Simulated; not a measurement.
**What goes wrong in a band-gap calculation: MoS2 (P6_3/mmc)**

Aim: a reference run on MoS2 (P6_3/mmc), then inputs with one mistake each.

Method: DFT, PBE, plane waves, PAW.

The database entry behind the starting cell differs from later determinations by our own check (about 0.3 % long), so it need not match the best structure at ambient conditions.

In doubt: too few empty bands were carried (step 6), so the values of those runs are not to be relied on.

## Step 1: The starting structure

It takes space group P6_3/mmc (No. 194, hexagonal). Conventional cell: a = 3.169 Å, b = 3.169 Å, c = 12.324 Å, α = 90.00°, β = 90.00°, γ = 120.00°. Nearest to Mo lie 6 S at 2.41 Å. Nearest to S lie 3 Mo at 2.41 Å. Farther neighbours and most contacts between anions are not listed.

The cell and positions come from the Crystallography Open Database and are kept as given unless a step says otherwise. The default PAW set here is soft_2. Its files were made with PBE.

## Step 2: The sound run: PBE bands

The cheap functional maps the bands first; the places of the edges decide which points the dearer methods must see.

The input, input.yaml:

```yaml
crystal:
  lattice:
    - [3.169, 0.0, 0.0]
    - [-1.5845, 2.7444345046, 0.0]
    - [0.0, 0.0, 12.324]
  atoms:
    - { symbol: Mo, position: [0.3333333333, 0.6666666667, 0.25] }
    - { symbol: Mo, position: [0.6666666667, 0.3333333333, 0.75] }
    - { symbol: S, position: [0.3333333333, 0.6666666667, 0.623] }
    - { symbol: S, position: [0.6666666667, 0.3333333333, 0.123] }
    - { symbol: S, position: [0.3333333333, 0.6666666667, 0.877] }
    - { symbol: S, position: [0.6666666667, 0.3333333333, 0.377] }
kpoints:
  mp_grid: { grid: [12, 12, 2] }
  band_path:
    path:
      - [[0.0, 0.0, 0.0], [0.5, 0.0, 0.0], [0.33333333, 0.33333333, 0.0], [0.0, 0.0, 0.0], [0.0, 0.0, 0.5], [0.5, 0.0, 0.5], [0.33333333, 0.33333333, 0.5], [0.0, 0.0, 0.5]]
      - [[0.5, 0.0, 0.5], [0.5, 0.0, 0.0]]
      - [[0.33333333, 0.33333333, 0.5], [0.33333333, 0.33333333, 0.0]]
    npoints: 10
hamiltonian:
  xc: pbe
scf:
  occupations: { method: fermi_dirac, width: 0.02 }
  n_extra_bands: 6
output:
  eigenvalues: true
  forces: true
  stress: true
  write_density: true
  write_potential: true
  elf: true
  volumetric_format: npy
```

Started as:

```sh
dft run input.yaml --threads 3 --pin off --max-ram 64512MiB --backend cuda --events-out ev --progress --plain --runs-dir out --devices 1 --max-vram 24GiB  # rebuilt from the run's record
```

Numbers of over 12 decimals in the logs are rounded to 6 here.

The program printed:

```text
scf.n_extra_bands = 6 over 26 filled bands (N_el = 52.0): the run solves 32 bands
GPUs: using 1 of 1 available (devices: 1).
Engine: dft, x86_64-unknown-linux-gnu
Pseudopotentials: kind: paw
Pseudopotential: Mo, paw, valence charge 14, recommended cutoff 420 eV (normal), Mo.paw
Pseudopotential: S, paw, valence charge 6, recommended cutoff 420 eV (normal), S.paw
Functional definition: PBE
  parameter kappa = 0.804
  parameter beta = 0.066725
  exchange = pbe_x(kappa = kappa, mu = beta*pi^2/3)
  correlation = pbe_c(beta = beta)
device memory: the entry about to start is reckoned to put 2.7 GiB on a device that reports 38.9 GiB free (of which the cap on the GPU budget leaves the run 24.0 GiB)
GPU FFT provider: cuFFT
GPU libraries: cuBLAS 13.8.2, cuFFT 12.4.0, cuSOLVER 12.3.4
Crystal: 6 atoms, lattice volume = 107.183 Å³
Basis set: ecut = 420 eV, 2081 PW (Γ), exchange–correlation on 48×48×180 points (8 copies of the dense FFT grid, shifted against one another)
Bands: 32, of which v1, the nominal top of the filled ones, is band 26 counted from 1 (25 counted from 0)
Symmetry: 24 space group operations
Space group: P63/mmc (ITA 194), of the structure as read, at distance tolerance 4.8e-5 Å
k-points: 38 of 288
Non-local potential: Mo, projectors of the file, l = 0: 3, l = 1: 2, l = 2: 2, l = 3: 1
Non-local potential: S, projectors of the file, l = 0: 2, l = 1: 2, l = 2: 2
PAW form: soft (Blöchl's): semilocal exchange-correlation on the pseudo side does not see the compensation charge
PAW one-centre angular grid: Mo, 590 points (default); XC on 64 Gauss nodes
PAW one-centre angular grid: S, 110 points (default); XC on 64 Gauss nodes
Initial density: superposition of atomic densities (neutral atoms: chi_scale 0, normalization atom), corrected by the library's trained network
Initial wavefunctions: pseudopotential atomic-orbital guess
GPU buffer pool allocated for 51840 grid points (all kernels)
GPU transforms: local potential and band sums: pruned to the plane-wave sphere, on 24×24×90
Functional: x = pbe(κ = 0.804, μ = 0.219515), c = pbe(β = 0.066725)
SCF iter   1: F=—  HF=-13525.527430 eV  |F-HF|=—  |Δ(HF+E_count)|=         —  Δρ=5.48e-3  dr2=7.50e-3  ethr=1.77e-3  ⟨swp⟩=7.6  Hψ=5526  notcnv=0
preconditioner: auto → Resta (q_TF=auto, 2.418 Å⁻¹)  ε∞=8.7  [insulator: Δε(μ)=0.887 eV  Ē_g=7.750 eV  σ=0.020 eV  W_gap=1.00  n_scr=26 (ndim 8)  ℏωp=21.5 eV  f_vac=0.016  D(μ)=0.00/eV (n_scr^D=0)  ε∞_Penn≈8.7]
SCF iter   2: F=—  HF=-13525.536178 eV  |F-HF|=—  |Δ(HF+E_count)|=   8.75e-3  Δρ=3.13e-3  dr2=2.37e-3  ethr=1.44e-5  ⟨swp⟩=2.0  Hψ=2413  notcnv=0  defer=19
SCF iter   3: F=—  HF=-13525.540950 eV  |F-HF|=—  |Δ(HF+E_count)|=   4.77e-3  Δρ=5.08e-4  dr2=6.55e-4  ethr=4.56e-6  ⟨swp⟩=2.0  Hψ=1990  notcnv=0  defer=19
SCF iter   4: F=—  HF=-13525.540893 eV  |F-HF|=—  |Δ(HF+E_count)|=   5.78e-5  Δρ=1.15e-4  dr2=9.79e-6  ethr=1.26e-6  ⟨swp⟩=2.1  Hψ=1553  notcnv=0  defer=19
SCF iter   5: F=—  HF=-13525.541070 eV  |F-HF|=—  |Δ(HF+E_count)|=   1.77e-4  Δρ=4.30e-5  dr2=1.54e-6  ethr=1.88e-8  ⟨swp⟩=2.0  Hψ=1703  notcnv=0  defer=19
SCF iter   6: F=-13525.541072 eV  HF=-13525.541072 eV  |F-HF|=2.52e-8  |Δ(HF+E_count)|=   1.57e-6  Δρ=8.18e-6  dr2=8.29e-8  ethr=1.92e-10  ⟨swp⟩=9.6  Hψ=10539  notcnv=0
SCF 1 converged in 6 iterations: F = -13525.541072 eV  dr2 = 8.29e-8
[...]
device memory: the entry about to start is reckoned to put 4.1 GiB on a device that reports 43.4 GiB free (of which the cap on the GPU budget leaves the run 24.0 GiB)
NSCF: frozen V_eff on 93 k-points, pencils in batches of 32, up to order 144
SCF converged after 6 iterations
Free energy (F): -13525.541072 eV
Harris-Foulkes:  -13525.541072 eV  (|F-HF|=2.52e-8)
Internal energy: -13525.541072 eV  (E = F + TS)
E sigma→0 (E₀):  -13525.541072 eV
Fermi energy:    11.321628 eV
--- Per-component energies (eV) ---
  E_band       = -312.452811
  E_kinetic    = 1312.077966
  E_local      = -3923.160332  (includes V_loc(G=0)·N_el)
  E_nonlocal   = 398.372582
  E_hartree    = 1508.572759
  E_xc         = -757.135164
  E_vxc        = -810.202186  (∫ρ·V_xc dr)
  E_paw        = -8803.052519  (= ΣΔE_a)
  E_vpaw       = -306.676693  (= ΣTr[D̂ρ^β])
  E_aug_tail   = 0.000083  (compensation charges beyond the density's cutoff)
  E_ewald      = -3261.216446
  E_smearing   = -0.000000  (= −TS)
  E_closure    = 0.000000  (closes the sum)
  Σ components = -13525.541072   (vs F -13525.541072, Δ=0.00e0)
--- Forces (eV/Å), atoms counted from 1 ---
  atom   1  Mo    -0.00000000    -0.00000000     0.00000000
  atom   2  Mo     0.00000000     0.00000000     0.00000000
  atom   3  S      0.00000000     0.00000000     0.06541419
  atom   4  S     -0.00000000    -0.00000000     0.06541419
  atom   5  S     -0.00000000     0.00000000    -0.06541419
  atom   6  S     -0.00000000    -0.00000000    -0.06541419
  max |Σ_I F_I| component: 7.29e-17 eV/Å
--- Stress (GPa, compression-positive) ---
        1.850048       0.000000       0.000000
        0.000000       1.850048      -0.000000
        0.000000      -0.000000       2.268797
  P = ⅓ Tr σ = 1.9896 GPa (19.896 kbar)
--- Band table (eV; the first three rows and the last of 38) ---
  k-point 0: bands = [... 22 lower, 8.7672, 9.7122, 9.7501, 10.8974, 12.9945, 12.9945, 13.0225, 13.0225, ... 2 higher]
  k-point 1: bands = [... 22 lower, 8.7439, 8.7439, 10.6308, 10.6308, 12.9999, 12.9999, 12.9999, 12.9999, ... 2 higher]
  k-point 2: bands = [... 22 lower, 8.8483, 9.7596, 9.8535, 10.6930, 12.8779, 12.9186, 12.9824, 13.0320, ... 2 higher]
  k-point 37: bands = [... 22 lower, 8.0259, 8.0259, 10.2004, 10.2004, 11.9460, 11.9460, 13.1987, 13.1987, ... 2 higher]
```

It took 11 s on 1 × NVIDIA H100 80GB HBM3 (shared by 3 runs) with 3 threads of AMD EPYC 7R13 (Zen 3), shared host; peak memory 1 GiB.

Numbers from this step:

| Quantity | Value |
| --- | --- |
| pressure | 1.990 GPa |
| filled bands | 26 |
| gap | 0.8845 eV |
| valence top at | Γ |
| conduction bottom at | k = (0.167, 0.167, 0.000) |
| least direct gap | 1.654 eV |

The gap is indirect, with the least direct gap 0.77 eV higher.

## Step 3: Faulty input 1

input.yaml, the sections that differ from step 2:

```yaml
kpoints:
  mp_grid: { grid: [1, 1, 1] }
output:
  eigenvalues: true
  forces: true
  stress: true
# crystal, hamiltonian, scf: as in step 2
```

The program printed:

```text
[...]
GPUs: using 1 of 1 available (devices: 1).
[...]
GPU FFT provider: cuFFT
GPU libraries: cuBLAS 13.8.2, cuFFT 12.4.0, cuSOLVER 12.3.4
Crystal: 6 atoms, lattice volume = 107.183 Å³
Basis set: ecut = 420 eV, 2081 PW (Γ), exchange–correlation on 48×48×180 points (8 copies of the dense FFT grid, shifted against one another)
Bands: 32, of which v1, the nominal top of the filled ones, is band 26 counted from 1 (25 counted from 0)
[... 1 set-up line left out ...]
[...]
k-points: 1
[...]
GPU buffer pool allocated for 51840 grid points (all kernels)
[...]
SCF iter   1: F=—  HF=-13512.389744 eV  |F-HF|=—  |Δ(HF+E_count)|=         —  Δρ=1.13e-1  dr2=3.53e1  ethr=1.77e-3  ⟨swp⟩=6.0  Hψ=128  notcnv=0
[...]
SCF iter  10: F=-13508.444410 eV  HF=-13508.444410 eV  |F-HF|=3.37e-9  |Δ(HF+E_count)|=   1.17e-7  Δρ=1.87e-6  dr2=5.49e-9  ethr=1.92e-10  ⟨swp⟩=4.0  Hψ=106  notcnv=0
SCF 1 converged in 10 iterations: F = -13508.444410 eV  dr2 = 5.49e-9
[...]
SCF converged after 10 iterations
Free energy (F): -13508.444410 eV
[...]
Internal energy: -13508.444410 eV  (E = F + TS)
E sigma→0 (E₀):  -13508.444410 eV
Fermi energy:    12.715009 eV
[...]
--- Forces (eV/Å), atoms counted from 1 ---
  atom   1  Mo     0.00000000    -0.00000000     0.00000000
  atom   2  Mo     0.00000000     0.00000000     0.00000000
  atom   3  S      0.00000000    -0.00000000     4.28539973
  atom   4  S     -0.00000000     0.00000000     4.28539973
  atom   5  S     -0.00000000    -0.00000000    -4.28539973
  atom   6  S     -0.00000000     0.00000000    -4.28539973
  max |Σ_I F_I| component: 5.51e-25 eV/Å
--- Stress (GPa, compression-positive) ---
       37.832078       0.000000      -0.000000
        0.000000      37.832078       0.000000
       -0.000000       0.000000      -6.047112
  P = ⅓ Tr σ = 23.2057 GPa (232.057 kbar)
--- Band table (eV) ---
  k-point 0: bands = [... 22 lower, 9.4613, 10.0089, 10.7699, 11.8444, 13.6013, 13.6013, 13.6563, 13.6563, ... 2 higher]
```

The job ended after 5.5 s (1 × NVIDIA H100 80GB HBM3 (shared by 3 runs) with 3 threads; peak memory 0.87 GiB; 5.5 s of CPU time).

It printed:

* Fermi energy: 12.72 eV
* pressure: 23.21 GPa
* gap: 1.757 eV
* least direct gap: 1.757 eV

Q: What is the fault?

The run ended normally, though the input holds a fault or crude settings.

The fault: gap read at the zone centre alone. One k point gives a poor density, and only the levels at Γ. The gap by band count reads 1.76 eV against 0.88 eV.

## Step 4: Faulty input 2

input.yaml, as its differences from that of step 3:

```diff
@@ -13,3 +13,4 @@
 kpoints:
-  mp_grid: { grid: [1, 1, 1] }
+  mp_grid: { grid: [12, 12, 2] }
+  KSPACING: 0.2
 hamiltonian:
@@ -17,3 +18,3 @@
 scf:
-  occupations: { method: fermi_dirac, width: 0.02 }
+  occupations: { method: fixed }
   n_extra_bands: 6
```

The program printed:

```text
Error: YAML parse error: error: line 15 column 3: unknown field `KSPACING`, expected one of mp_grid, list, band_path, initial_grid, further_shifts
  --> <input>:15:3
   |
13 | kpoints:
14 |   mp_grid: { grid: [12, 12, 2] }
15 |   KSPACING: 0.2
   |   ^ unknown field `KSPACING`, expected one of mp_grid, list, band_path, initial_grid, further_shifts
16 | hamiltonian:
17 |   xc: pbe
   |
```

The job ended after 0.06 s (3 threads; peak memory 0.05 GiB).

Q: What is the fault?

The run ended with an error.

The program's message: “Error: YAML parse error: error: line 15 column 3: unknown field `KSPACING`, expected one of mp_grid, list, band_path, initial_grid, further_shifts”

The fault: a key or word of another program. The word belongs to another program; here the wavefunction cutoff is basis.ecutwfc, the mesh kpoints.mp_grid and the screened hybrid hse06.

## Step 5: Faulty input 3

input.yaml, the sections that differ from step 4:

```yaml
kpoints:
  mp_grid: { grid: [12, 12, 2] }
  band_path:
    path:
      - [0.0, 0.0, 0.0]
      - [0.5, 0.0, 0.0]
      - [0.33333333, 0.33333333, 0.0]
      - [0.0, 0.0, 0.5]
      - [0.5, 0.0, 0.5]
      - [0.33333333, 0.33333333, 0.5]
      - [0.1666666667, 0.1666666667, 0.0]
    npoints: 1
scf:
  occupations: { method: fermi_dirac, width: 0.02 }
  n_extra_bands: 6
  max_iter: 60
basis:
  ecutwfc: 60
# crystal, hamiltonian, output: as in step 4
```

The program printed:

```text
Warning: basis.ecutwfc = 60 eV is below the records' recommended 420 eV, and the density's cutoff is lower with it unless basis.ecutrho_ratio is high enough to keep the records' density cutoff: compare with a run at a higher cutoff
[...]
GPUs: using 1 of 1 available (devices: 1).
[...]
GPU FFT provider: cuFFT
GPU libraries: cuBLAS 13.8.2, cuFFT 12.4.0, cuSOLVER 12.3.4
Crystal: 6 atoms, lattice volume = 107.183 Å³
Basis set: ecut = 60 eV, 99 PW (Γ), exchange–correlation on 18×18×64 points (8 copies of the dense FFT grid, shifted against one another)
Bands: 32, of which v1, the nominal top of the filled ones, is band 26 counted from 1 (25 counted from 0)
[... 1 set-up line left out ...]
[...]
k-points: 38 of 288
[...]
GPU buffer pool allocated for 2592 grid points (all kernels)
GPU transforms: local potential and band sums: the whole-box path, slower on large boxes, on 9×9×32 (no pruned transform is built for box sides of 9 points)
[...]
SCF iter   1: F=—  HF=-13191.639141 eV  |F-HF|=—  |Δ(HF+E_count)|=         —  Δρ=4.87e-1  dr2=3.00e2  ethr=1.77e-3  ⟨swp⟩=4.7  Hψ=6929  notcnv=0
[...]
SCF iter  10: F=-12984.218376 eV  HF=-12984.218376 eV  |F-HF|=1.26e-10  |Δ(HF+E_count)|=   7.63e-8  Δρ=6.78e-7  dr2=3.39e-10  ethr=1.92e-10  ⟨swp⟩=7.4  Hψ=5269  notcnv=0
SCF 1 converged in 10 iterations: F = -12984.218376 eV  dr2 = 3.39e-10
[...]
NSCF: frozen V_eff on 7 k-points
SCF converged after 10 iterations
Free energy (F): -12984.218376 eV
[...]
Internal energy: -12984.217177 eV  (E = F + TS)
E sigma→0 (E₀):  -12984.217777 eV
Entropy (-TS):   -0.001199 eV (-0.200 meV/atom)
Fermi energy:    14.752395 eV
[...]
--- Forces (eV/Å), atoms counted from 1 ---
  atom   1  Mo     0.00000000     0.00000000     0.00000000
  atom   2  Mo     0.00000000    -0.00000000     0.00000000
  atom   3  S     -0.00000000     0.00000000    10.00846786
  atom   4  S     -0.00000000    -0.00000000    10.00846786
  atom   5  S      0.00000000     0.00000000   -10.00846786
  atom   6  S      0.00000000    -0.00000000   -10.00846786
  max |Σ_I F_I| component: 4.63e-17 eV/Å
--- Stress (GPa, compression-positive) ---
      -95.069783      -0.000000       0.000000
        0.000000     -95.069783       0.000000
        0.000000       0.000000    -121.386277
  P = ⅓ Tr σ = -103.8419 GPa (-1038.419 kbar)
--- Band table (eV; the first three rows and the last of 38) ---
  k-point 0: bands = [... 22 lower, 12.2077, 13.8318, 14.1952, 14.7972, 18.3176, 18.6461, 18.6461, 19.0705, ... 2 higher]
  k-point 1: bands = [... 22 lower, 12.9372, 12.9372, 15.0746, 15.0746, 19.0860, 19.0860, 19.4260, 19.4260, ... 2 higher]
  k-point 2: bands = [... 22 lower, 12.1754, 13.8918, 14.1293, 14.7095, 17.5266, 17.5695, 18.5507, 18.6337, ... 2 higher]
  k-point 37: bands = [... 22 lower, 11.3915, 11.3915, 12.4672, 12.4672, 14.7873, 14.7873, 16.5433, 16.5433, ... 2 higher]
```

Elapsed: 7.8 s, on 1 × NVIDIA H100 80GB HBM3 (shared by 3 runs) with 3 threads; peak memory 0.96 GiB; 7.7 s of CPU time.

It printed:

```
Fermi energy     : 14.75 eV
pressure         : -103.8 GPa
gap              : -0.5705 eV
least direct gap : 1.125 eV
```

Q: What is wrong here?

The run ended normally, though the input holds a fault or crude settings.

The fault: cutoff far too low. The basis can't hold the pseudo-orbitals, so levels and energy are far off. The gap by band count reads -0.57 eV (the bands overlap) against 0.88 eV.

## Step 6: Faulty input 4

input.yaml, as its differences from that of step 5:

```diff
@@ -27,5 +27,4 @@
 scf:
-  occupations: { method: fermi_dirac, width: 0.02 }
-  n_extra_bands: 6
-  max_iter: 60
+  occupations: { method: fermi_dirac, width: 1.5 }
+  n_extra_bands: 20
 output:
@@ -34,3 +33 @@
   stress: true
-basis:
-  ecutwfc: 60
```

The program printed:

```text
[...]
GPUs: using 1 of 1 available (devices: 1).
[...]
GPU FFT provider: cuFFT
GPU libraries: cuBLAS 13.8.2, cuFFT 12.4.0, cuSOLVER 12.3.4
Crystal: 6 atoms, lattice volume = 107.183 Å³
Basis set: ecut = 420 eV, 2081 PW (Γ), exchange–correlation on 48×48×180 points (8 copies of the dense FFT grid, shifted against one another)
Bands: 46, of which v1, the nominal top of the filled ones, is band 26 counted from 1 (25 counted from 0)
[... 1 set-up line left out ...]
[...]
k-points: 38 of 288
[...]
GPU buffer pool allocated for 51840 grid points (all kernels)
[...]
SCF iter   1: F=—  HF=-13536.269225 eV  |F-HF|=—  |Δ(HF+E_count)|=         —  Δρ=2.87e-2  dr2=1.44e0  ethr=1.77e-3  ⟨swp⟩=7.2  Hψ=8046  notcnv=0
[...]
SCF iter   7: F=-13536.033899 eV  HF=-13536.033899 eV  |F-HF|=1.87e-8  |Δ(HF+E_count)|=   7.56e-7  Δρ=5.01e-6  dr2=7.29e-8  ethr=1.92e-10  ⟨swp⟩=3.0  Hψ=6639  notcnv=0
WARN: the bands leave out some 1.834e-3 electrons a cell, over the threshold 1e-3 (by scf.eigensolver.empty_state_threshold): the first level above them, at 22.1630 eV, would hold 1.312e-3 of 2 at k-index 14, k = (0.0833, 0.0833, 0.0000) — raise scf.n_extra_bands (try 66 bands in all)
SCF 1 converged in 7 iterations: F = -13536.033899 eV  dr2 = 7.29e-8
[...]
SCF converged after 7 iterations
Free energy (F): -13536.033899 eV
[...]
Internal energy: -13511.475622 eV  (E = F + TS)
E sigma→0 (E₀):  -13523.754761 eV
Entropy (-TS):   -24.558276 eV (-4093.046 meV/atom)
Fermi energy:    11.170437 eV
[...]
--- Forces (eV/Å), atoms counted from 1 ---
  atom   1  Mo    -0.00000000    -0.00000000     0.00000000
  atom   2  Mo     0.00000000     0.00000000     0.00000000
  atom   3  S     -0.00000000     0.00000000    -2.03206215
  atom   4  S      0.00000000    -0.00000000    -2.03206215
  atom   5  S     -0.00000000     0.00000000     2.03206215
  atom   6  S      0.00000000    -0.00000000     2.03206215
  max |Σ_I F_I| component: 4.44e-16 eV/Å
--- Stress (GPa, compression-positive) ---
       22.803777       0.000000       0.000000
       -0.000000      22.803777       0.000000
        0.000000       0.000000      22.362273
  P = ⅓ Tr σ = 22.6566 GPa (226.566 kbar)
--- Band table (eV; the first three rows and the last of 38) ---
  k-point 0: bands = [... 22 lower, 8.9029, 9.6014, 9.9552, 11.0838, 13.1238, 13.1238, 13.1423, 13.1423, ... 16 higher]
  k-point 1: bands = [... 22 lower, 8.8765, 8.8765, 10.7829, 10.7829, 13.1244, 13.1244, 13.1244, 13.1244, ... 16 higher]
  k-point 2: bands = [... 22 lower, 8.9184, 9.7546, 9.9685, 10.8735, 13.0222, 13.0731, 13.0944, 13.1393, ... 16 higher]
  k-point 37: bands = [... 22 lower, 8.0271, 8.0271, 10.4765, 10.4765, 12.2763, 12.2763, 13.3937, 13.3937, ... 16 higher]
```

Run time: 7.9 s. Hardware: 1 × NVIDIA H100 80GB HBM3 (shared by 3 runs) with 3 threads; peak memory 0.95 GiB.

It printed:

```
Fermi energy     : 11.17 eV
pressure         : 22.66 GPa
gap              : 0.8833 eV
least direct gap : 1.706 eV
```

Question: What is wrong here?

The run ended normally, though the input holds a fault or crude settings.

The fault: smearing of electronvolts. Such a width moves electrons across the gap and changes the density. The gap by band count reads 0.88 eV against 0.88 eV.

## Step 7: Summary of results

```yaml
sound_run: gap 0.88 eV
gap_read_at_the_zone_centre_alone: converged, gap 1.76 eV
a_key_or_word_of_another_program: refused
cutoff_far_too_low: converged, gap -0.57 eV
smearing_of_electronvolts: converged, gap 0.88 eV
```

What this shows: 3 of the 4 faulty inputs ran to the end and printed a gap: a normal exit is no proof of a sound input, and warnings, forces and pressure in the log are worth a look. One did no harm to the gap here: smearing of electronvolts.

[Paths, hosts, dates, memory and timing lines, banners, echoed tables and standing remarks are left out of the program output.]

[Logs are printed without paths, hosts, clocks, repeated set-up lines and the standing remarks that a program may print on its own settings, such as how far it seeks lower states.]

[Runs of the session that timed out or met a known fault of the program may be left out.]

[Cells called generated may have been cut or substituted from an entry of the Crystallography Open Database or the Materials Project.]

[Hosts, paths, dates, database ids (printed as entryN), source tags and the programs' standing remarks are cut or masked in the printed files.]
